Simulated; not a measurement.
# Elastic response of P3_121 (COD entry) BeF2, displaced supercell (162 atoms), part 2 of 3

How stiff is P3_121 (COD entry) BeF2, displaced supercell (162 atoms), and how do its levels respond to strain?

Kohn-Sham DFT, PBE, PAW (set soft_2), plane waves.

The cell: 54 Be and 108 F. The Brillouin zone is sampled at Γ only.

So far. Step 2 (Single point at the start): The r.m.s. force at the start is 1.7 eV/Å. Step 3 (Cell and atoms relaxed): The relaxation converged after 6 steps, with a largest force component of 0.016 eV/Å.

### 4. Single point at the relaxed geometry

One more single point at the end of the walk gives the fuller output and checks the residual forces.

input.yaml reads:

```yaml
crystal:
  lattice:
    - [14.51368, 0.00014, 9.0e-05]
    - [-7.25672, 12.5697, -0.00045]
    - [6.0e-05, -0.00035, 10.59073]
  atoms:
    - { symbol: Be, position: [0.15788, 0.99939, 0.16678] }
    - { symbol: Be, position: [0.99927, 0.15798, 0.33345] }
    - { symbol: Be, position: [0.17405, 0.17418, 0.50007] }
    - { symbol: F, position: [0.13842, 0.0853, 0.10295] }
    - { symbol: F, position: [0.24682, 0.05262, 0.26956] }
    - { symbol: F, position: [0.27939, 0.19359, 0.4363] }
    [... 150 atom lines left out ...]
    - { symbol: F, position: [0.80503, 0.75193, 0.60293] }
    - { symbol: F, position: [0.91342, 0.71925, 0.76959] }
    - { symbol: F, position: [0.94613, 0.8603, 0.93625] }
    - { symbol: F, position: [0.7519, 0.80521, 0.89715] }
    - { symbol: F, position: [0.71905, 0.91354, 0.73065] }
    - { symbol: F, position: [0.86007, 0.94615, 0.56398] }
kpoints:
  mp_grid: { grid: [1, 1, 1] }
hamiltonian:
  xc: pbe
scf:
  occupations: { method: fixed }
output:
  forces: true
  stress: true
  populations: true
  dos:
    method: { smearing: { sigma: 0.15 } }
    de: 0.1
    projected: { site_lists: { Be: [Be], F: [F] } }
  eigenvalues: true
  write_density: true
  write_potential: true
  volumetric_format: npy
  elf: true
```

Run with:

```console
> dft run input.yaml --threads 4 --pin off --max-ram 8192MiB --backend cpu --events-out ev --progress --plain --runs-dir out
```

Numbers of over 12 decimals in the logs are rounded to 6 here.

What it wrote:

```text
[...]
Crystal: 162 atoms, lattice volume = 1932.105 Å³
Basis set: ecut = 420 eV, 37777 PW (Γ), exchange–correlation on 200×200×144 points (8 copies of the dense FFT grid, shifted against one another)
Bands: 594, of which v1, the nominal top of the filled ones, is band 432 counted from 1 (431 counted from 0)
Symmetry: 1 space group operations
[...]
k-points: 1
[...]
SCF iter   1: F=—  HF=-92540.297459 eV  |F-HF|=—  |Δ(HF+E_count)|=         —  Δρ=7.36e-4  dr2=2.26e-3  ethr=1.77e-3  ⟨swp⟩=5.0  Hψ=2091  notcnv=0  defer=153
[...]
SCF iter   6: F=-92540.311032 eV  HF=-92540.311032 eV  |F-HF|=2.46e-9  |Δ(HF+E_count)|=   1.50e-6  Δρ=1.68e-6  dr2=3.31e-8  ethr=1.16e-11  ⟨swp⟩=21.0  Hψ=6233  notcnv=0
SCF 1 converged in 6 iterations: F = -92540.311032 eV  dr2 = 3.31e-8
[...]
SCF converged after 6 iterations
Free energy (F): -92540.311032 eV
[...]
Internal energy: -92540.311032 eV  (E = F + TS)
E sigma→0 (E₀):  -92540.311032 eV
Fermi energy:    -2.012607 eV
[...]
--- Forces (eV/Å), atoms counted from 1 ---
  atom   1  Be    -0.00328177     0.00076193    -0.00356522
  atom   2  Be    -0.00099239     0.00152986     0.00045648
  atom   3  Be    -0.00201800    -0.00290953     0.00565150
  atom   4  F      0.00061603     0.00075374    -0.00338587
  atom   5  F     -0.00081752     0.00159386    -0.00175996
  atom   6  F      0.00360165    -0.00049261    -0.00549577
  atom   7  F      0.00373962     0.00008671     0.00606806
  atom   8  F      0.00000149    -0.00297771     0.00278614
  atom   9  F     -0.00007822     0.00012892     0.00301057
  atom  10  Be    -0.00090960    -0.00124340    -0.00414135
  atom  11  Be    -0.00649592    -0.00543058    -0.00402904
  atom  12  Be     0.00033365    -0.00090399    -0.00089668
  atom  13  F      0.00208253     0.00573669    -0.00830016
  atom  14  F      0.00073052     0.00199926    -0.00174643
[...]
atom 161  F      0.00075542    -0.00083484     0.00329917
  atom 162  F     -0.00173223     0.00302440     0.00589460
  max |Σ_I F_I| component: 5.12e-6 eV/Å
--- Stress (GPa, compression-positive) ---
        0.040582      -0.001613       0.001324
       -0.001613       0.039613       0.000046
        0.001324       0.000087      -0.004786
  P = ⅓ Tr σ = 0.0251 GPa (0.251 kbar)
--- Band table (eV) ---
[...]
--- Löwdin populations: 162 sites ---
  site symbol       q [e]
     0     Be      0.3397
     1     Be      0.3397
     2     Be      0.3397
[...]
161      F      7.7452
  spilling = 0.010629 (of n_electrons = 864.000000)
```

Wall time 28 s (4 threads of Intel Xeon Platinum 8488C (Sapphire Rapids), shared host); peak memory 3.1 GiB; 1.8 min of CPU time.

Numbers from this run:

* free energy: -92540.3110 eV
* free energy per atom: -571.2365 eV/atom
* SCF cycles: 6
* pressure: 0.02514 GPa
* r.m.s. force component: 0.00345 eV/Å
* longest force: 0.01876 eV/Å
* Fermi energy: -2.013 eV
* gap (highest filled to lowest empty level): 8.281 eV
* spilling of the projection: 0.01063

Löwdin charges by element (they lack the spilled electrons, 0.057 e an atom on average):

```
element  coordination  atoms  mean charge (e)  spread   least    most
     Be           all     54             1.66       0    1.66    1.66
      F           all    108           -0.745       0  -0.745  -0.745
```

Density of states as counts of states in windows of 1 eV (from the Fermi level), total and the larger projections:

```
from (eV)  to (eV)  total    F p
      -10       -6    0.0    0.0
       -6       -5    0.3    0.3
       -5       -4   61.8   56.2
       -4       -3  126.6  121.3
       -3       -2   38.6   37.3
       -2       -1  171.9  168.3
       -1        0  231.5  230.1
        0        1   17.3   17.3
        1        5    0.0    0.0
```

With fixed occupations the program's Fermi level is the highest filled level; weight inside the gap is the broadening of levels at its edges.

Between -22 and -10 eV lie 216 more states.

The levels nearest the highest filled one (over half full), pooled over k-points and spins:

```
level less the highest filled one (eV)  occupation
                               -0.0416           2
                               -0.0412           2
                               -0.0411           2
                               -0.0411           2
                               -1.0e-4           2
                                     0           2
                                  8.28           0
                                  9.53           0
                                  9.53           0
                                  9.53           0
                                  9.53           0
                                  9.53           0
```

Valence density in the bc plane at fractional x = 0.825, with atoms of Be within 0.2 Å of it. It is the smooth field of the valence electrons, not physical close to the nuclei.

Ten steps, logarithmic in the rise over the least value, from '0' (0.01 × 1e0 e/Å³) to '9' (8.50 × 1e0 e/Å³), each cell a mean:
```
00001222222210000112222221100001122222210
00001233310000000012332100000000133321000
00000133210000000012332100000000123320000
00000112110000000001221000000000012210000
11000000000011110000000000111100000000001
22100000000112211000000001222100000000012
22111000000122221110000011222211100000112
12344310001221123442100112212344320001121
23688631124432246885211344323578742123442
23699742257753247996323677523589852246764
22467532358863135765324687522367642357874
11133321345542012333223455310123321235542
00001222222210000112222222100001122222210
00001233311000000012332100000000133321000
00000133210000000012332100000000123320000
00000112110000000001221000000000012210000
11000000000011110000000000111100000000001
22100000000112211000000001222100000000012
22111000000122221110000011222111000000112
12344310001221123442100112212344320001121
23688631124432246885211344323578742123442
23699742257753247996323677523589852246764
22467532358863135775324687522367642357874
11133321345542012333123455310123321235542
```
Columns run along b (14.5 Å), rows up along c (10.6 Å). Atoms in or near the plane, at fractional coordinates: Be at (0.00, 0.17), Be at (0.17, 0.50), Be at (0.00, 0.67), Be at (0.17, 0.00), Be at (0.33, 0.17), Be at (0.51, 0.50), Be at (0.33, 0.67), Be at (0.51, 0.00), Be at (0.67, 0.17), Be at (0.84, 0.50), Be at (0.67, 0.67), Be at (0.84, 0.00).

ELF in the bc plane at fractional x = 0.825, with atoms of Be within 0.2 Å of it. It is the smooth field of the valence electrons, not physical close to the nuclei.

Ten even steps from '0' (0.00) to '9' (0.80), each cell a mean:
```
00000001113431000000111134200000001112332
00000145410000000002453100000000135520000
00000246530000000002565200000000136641000
01000134410000100002443100001000024420000
12100011100001220000110000012100001100000
22100000000001221000000000012100000000001
11112100000000111121000000001111210000000
01478730001100025786200111000368751001100
04999961146751179999402576302899982036762
15988971389994179899415999823898982179996
12799951599994048998317999821699971399997
00355300278983014552004899710245410168985
00000011113431000000111234300000001112342
00000145410000000002453100000000135520000
00000246630000000003565200000000136641000
11000134410000100002443100001000024420000
12100011100001220000110000012100001100000
22100000000001221000000000012100000000001
11011100000000110121000000001111100000000
01478730001100025786200111000368751001100
05999961146751179999402576302899982036762
15988971389994179899415999823898982179996
12799951599994148998317999821699971399997
00355300279983014552004899720245410168985
```
Columns run along b (14.5 Å), rows up along c (10.6 Å). Atoms in or near the plane, at fractional coordinates: Be at (0.00, 0.17), Be at (0.17, 0.50), Be at (0.00, 0.67), Be at (0.17, 0.00), Be at (0.33, 0.17), Be at (0.51, 0.50), Be at (0.33, 0.67), Be at (0.51, 0.00), Be at (0.67, 0.17), Be at (0.84, 0.50), Be at (0.67, 0.67), Be at (0.84, 0.00).

Between filled and empty levels lie 8.28 eV at Γ alone; the mesh holds the band edges only if they fold onto it, so the gap at this level can be narrower or closed, while semilocal functionals tend to narrow gaps against experiment. Mean Löwdin charges: Be +1.66, F -0.75 e (they miss 1.1 % of the electrons, so they add up to more than the cell's charge).

### 5. Volume -3 %

The relaxed cell is scaled evenly and the atoms are relaxed again; the stress at the end gives one point of P(V).

input.yaml, the sections that differ from step 4:

```yaml
crystal:
  lattice:
    - [14.36707, 0.00014, 9.0e-05]
    - [-7.18341, 12.44272, -0.00045]
    - [6.0e-05, -0.00035, 10.48375]
  atoms:
    [... the 162 atom lines of step 4 ...]
output:
  forces: true
  eigenvalues: true
  stress: true
relax:
  f_tol: 0.05
  max_steps: 70
# kpoints, hamiltonian, scf: as in step 4
```

What it wrote:

```text
Warning: output.stress: scf.convergence.dr2_threshold = 1e-7 eV (the SCF's general default) is looser than the 1.08e-8 eV advised for a printed stress (1e-10 eV for each atom of the cell: 162, of which 108 are counted). What an SCF threshold leaves in a stress goes as its square root, and in the free energy as the threshold itself, and one threshold admits the most on a small cell: [...]
[...]
Crystal: 162 atoms, lattice volume = 1874.143 Å³
Basis set: ecut = 420 eV, 36611 PW (Γ), exchange–correlation on 200×200×144 points (8 copies of the dense FFT grid, shifted against one another)
Bands: 594, of which v1, the nominal top of the filled ones, is band 432 counted from 1 (431 counted from 0)
Symmetry: 1 space group operations
[...]
k-points: 1
[...]
SCF iter   1: F=—  HF=-92539.774818 eV  |F-HF|=—  |Δ(HF+E_count)|=         —  Δρ=7.78e-4  dr2=2.54e-3  ethr=1.77e-3  ⟨swp⟩=5.0  Hψ=2103  notcnv=0  defer=153
[...]
SCF iter   5: F=-92539.793572 eV  HF=-92539.793571 eV  |F-HF|=1.32e-6  |Δ(HF+E_count)|=   6.34e-6  Δρ=8.27e-6  dr2=8.82e-7  ethr=6.62e-10  ⟨swp⟩=3.0  Hψ=966  notcnv=0  defer=157
SCF iter   6: F=-92539.793572 eV  HF=-92539.793572 eV  |F-HF|=1.04e-8  |Δ(HF+E_count)|=   1.44e-6  Δρ=1.19e-6  dr2=1.82e-8  ethr=1.02e-10  ⟨swp⟩=16.0  Hψ=4579  notcnv=0
SCF 1 converged in 6 iterations: F = -92539.793572 eV  dr2 = 1.82e-8
[...]
relax step   1: F+E_penalty+E_count = -92539.79357248 eV  Δ(F+E_penalty+E_count) = +0.000e0 eV  max|allowed force component| = 1.410e-1 eV/Å  Δτ_max = 0.0000 Å  (6 SCF iters, dr2 threshold 6.25e-5 eV, accepted)
[...]
relax step   2: F+E_penalty+E_count = -92539.93886721 eV  Δ(F+E_penalty+E_count) = -1.453e-1 eV  max|allowed force component| = 9.379e-2 eV/Å  Δτ_max = 0.0121 Å  (6 SCF iters, accepted)
[...]
relax step   3: F+E_penalty+E_count = -92540.17706449 eV  Δ(F+E_penalty+E_count) = -2.382e-1 eV  max|allowed force component| = 3.995e-3 eV/Å  Δτ_max = 0.0510 Å  (7 SCF iters, accepted)
SCF converged after 7 iterations
Free energy (F): -92540.177064 eV
[...]
Internal energy: -92540.177064 eV  (E = F + TS)
E sigma→0 (E₀):  -92540.177064 eV
Fermi energy:    -1.795876 eV
[...]
Σ components = -92540.177064   (vs F -92540.177064, Δ=0.00e0)
--- Forces (eV/Å), atoms counted from 1 ---
  atom   1  Be    -0.00266179     0.00035014    -0.00148328
  atom   2  Be     0.00160493    -0.00213555     0.00024638
  atom   3  Be     0.00144572     0.00293049    -0.00060311
  atom   4  F     -0.00190226    -0.00200864     0.00175267
[...]
atom 162  F      0.00247369     0.00088001    -0.00170321
  max |Σ_I F_I| component: 5.46e-6 eV/Å
--- Stress (GPa, compression-positive) ---
        0.666446      -0.000456      -0.000260
       -0.000456       0.666436       0.001351
       -0.000260       0.001378       0.684847
  P = ⅓ Tr σ = 0.6726 GPa (6.726 kbar)
--- Band table (eV) ---
[...]
--- Relaxed structure (3 steps of the walk, 3 accepted, 0 SCFs on fresh bases) ---
  F+E_penalty+E_count = -92540.17706449 eV   max|allowed force component| = 3.995e-3 eV/Å
  atoms:
    - { symbol: Be, position: [0.156145, 0.999411, 0.166765] }
    - { symbol: Be, position: [0.999290, 0.156266, 0.333440] }
    - { symbol: Be, position: [0.175782, 0.175898, 0.500104] }
    - { symbol: F, position: [0.137700, 0.088237, 0.106641] }
[...]
- { symbol: F, position: [0.860856, 0.949823, 0.560248] }
```

It took 63 s on 4 threads; peak memory 3 GiB; 4 min of CPU time.

The program notes that the SCF threshold is loose for the stress.

The relaxation converged after 3 steps, 0.383 eV below its start, with a largest force component of 0.0040 eV/Å.

Volume -3 %: the energy stands 0.134 eV above that of the reference, at a pressure of 0.673 GPa.

### 6. Volume +3 %

The relaxed cell is scaled to another volume.

Input and log are left out; they have the form of those shown for this kind of step.

Run time: 67 s. Hardware: 4 threads of Intel Xeon Platinum 8488C (Sapphire Rapids), shared host; peak memory 3.1 GiB; 4.3 min of CPU time.

The relaxation converged after 3 steps, 0.381 eV below its start, with a largest force component of 0.0081 eV/Å.

Volume +3 %: the energy stands 0.0464 eV above that of the reference, at a pressure of -0.567 GPa.

### 7. Volume -6 %

The relaxed cell is scaled to another volume.

Input and log are left out; they have the form of those shown for this kind of step.

Elapsed: 61 s, on 4 threads of Intel Xeon Platinum 8488C (Sapphire Rapids), shared host; peak memory 2.9 GiB.

The relaxation converged after 3 steps, 1.64 eV below its start, with a largest force component of 0.0096 eV/Å.

Volume -6 %: the energy stands 0.467 eV above that of the reference, at a pressure of 1.33 GPa.

### 8. Volume +6 %

The relaxed cell is scaled to another volume.

Input and log are left out; they have the form of those shown for this kind of step.

Elapsed: 68 s, on 4 threads of Intel Xeon Platinum 8488C (Sapphire Rapids), shared host; peak memory 3.2 GiB; 4.3 min of CPU time.

The relaxation converged after 3 steps, 1.41 eV below its start, with a largest force component of 0.019 eV/Å.

Volume +6 %: the energy stands 0.294 eV above that of the reference, at a pressure of -1.36 GPa.

### 9. Volume -10 %

The relaxed cell is scaled to another volume.

input.yaml, the sections that differ from step 5:

```yaml
crystal:
  lattice:
    - [14.0128, 0.00014, 9.0e-05]
    - [-7.00629, 12.13591, -0.00043]
    - [6.0e-05, -0.00034, 10.22524]
  atoms:
    [... the 162 atom lines of step 4 ...]
# kpoints, hamiltonian, scf, output, relax: as in step 5
```

What it wrote:

```text
[...]
Crystal: 162 atoms, lattice volume = 1738.895 Å³
Basis set: ecut = 420 eV, 33929 PW (Γ), exchange–correlation on 192×192×144 points (8 copies of the dense FFT grid, shifted against one another)
Bands: 594, of which v1, the nominal top of the filled ones, is band 432 counted from 1 (431 counted from 0)
Symmetry: 1 space group operations
[...]
k-points: 1
[...]
SCF iter   1: F=—  HF=-92533.951333 eV  |F-HF|=—  |Δ(HF+E_count)|=         —  Δρ=9.31e-4  dr2=4.17e-3  ethr=1.77e-3  ⟨swp⟩=5.0  Hψ=2117  notcnv=0  defer=153
[...]
SCF iter   5: F=-92533.986815 eV  HF=-92533.986815 eV  |F-HF|=5.57e-7  |Δ(HF+E_count)|=   1.47e-7  Δρ=9.75e-6  dr2=1.22e-6  ethr=1.67e-9  ⟨swp⟩=3.0  Hψ=748  notcnv=0  defer=155
SCF iter   6: F=-92533.986815 eV  HF=-92533.986815 eV  |F-HF|=5.20e-9  |Δ(HF+E_count)|=   8.43e-7  Δρ=2.70e-6  dr2=9.73e-8  ethr=1.42e-10  ⟨swp⟩=16.0  Hψ=4926  notcnv=0
SCF 1 converged in 6 iterations: F = -92533.986815 eV  dr2 = 9.73e-8
[...]
relax step   1: F+E_penalty+E_count = -92533.98681544 eV  Δ(F+E_penalty+E_count) = +0.000e0 eV  max|allowed force component| = 5.250e-1 eV/Å  Δτ_max = 0.0000 Å  (6 SCF iters, dr2 threshold 6.25e-5 eV, accepted)
[...]
relax step   2: F+E_penalty+E_count = -92535.83366279 eV  Δ(F+E_penalty+E_count) = -1.847e0 eV  max|allowed force component| = 3.666e-1 eV/Å  Δτ_max = 0.0388 Å  (5 SCF iters, dr2 threshold 1.72e-5 eV, accepted)
[...]
relax step   3: F+E_penalty+E_count = -92538.84993757 eV  Δ(F+E_penalty+E_count) = -3.016e0 eV  max|allowed force component| = 1.824e-2 eV/Å  Δτ_max = 0.1458 Å  (7 SCF iters, dr2 threshold 8.40e-6 eV, accepted)
[...]
relax step   4: F+E_penalty+E_count = -92538.84993759 eV  Δ(F+E_penalty+E_count) = -2.097e-8 eV  max|allowed force component| = 1.824e-2 eV/Å  Δτ_max = 0.0000 Å  (3 SCF iters, accepted)
SCF converged after 3 iterations
Free energy (F): -92538.849938 eV
[...]
Internal energy: -92538.849938 eV  (E = F + TS)
E sigma→0 (E₀):  -92538.849938 eV
Fermi energy:    -1.215144 eV
[...]
Σ components = -92538.849938   (vs F -92538.849938, Δ=0.00e0)
--- Forces (eV/Å), atoms counted from 1 ---
  atom   1  Be    -0.01328394     0.00069925    -0.00156902
  atom   2  Be     0.00753953    -0.01085647    -0.00114744
  atom   3  Be     0.00948889     0.01378232    -0.00066165
  atom   4  F      0.00969962    -0.00715776    -0.00957752
[...]
atom 162  F      0.00185953    -0.01246145     0.00883132
  max |Σ_I F_I| component: 1.65e-5 eV/Å
--- Stress (GPa, compression-positive) ---
        2.351235      -0.000103      -0.001862
       -0.000103       2.351677       0.001777
       -0.001862       0.001769       2.701672
  P = ⅓ Tr σ = 2.4682 GPa (24.682 kbar)
--- Band table (eV) ---
[...]
--- Relaxed structure (4 steps of the walk, 4 accepted, 0 SCFs on fresh bases) ---
  F+E_penalty+E_count = -92538.84993759 eV   max|allowed force component| = 1.824e-2 eV/Å
  atoms:
    - { symbol: Be, position: [0.152645, 0.999408, 0.166768] }
    - { symbol: Be, position: [0.999283, 0.152761, 0.333437] }
    - { symbol: Be, position: [0.179259, 0.179383, 0.500108] }
    - { symbol: F, position: [0.135730, 0.093931, 0.113929] }
[...]
- { symbol: F, position: [0.862822, 0.957484, 0.552964] }
```

Run time: 75 s. Hardware: 4 threads; peak memory 2.8 GiB.

The relaxation converged after 4 steps, 4.86 eV below its start, with a largest force component of 0.018 eV/Å.

Volume -10 %: the energy stands 1.46 eV above that of the reference, at a pressure of 2.47 GPa.

(Part 2 of 3 ends here.)

[Logs are printed without paths, hosts, clocks, repeated set-up lines and the standing remarks that a program may print on its own settings, such as how far it seeks lower states.]

[Hosts, paths, dates, database ids (printed as entryN), source tags and the programs' standing remarks are cut or masked in the printed files.]
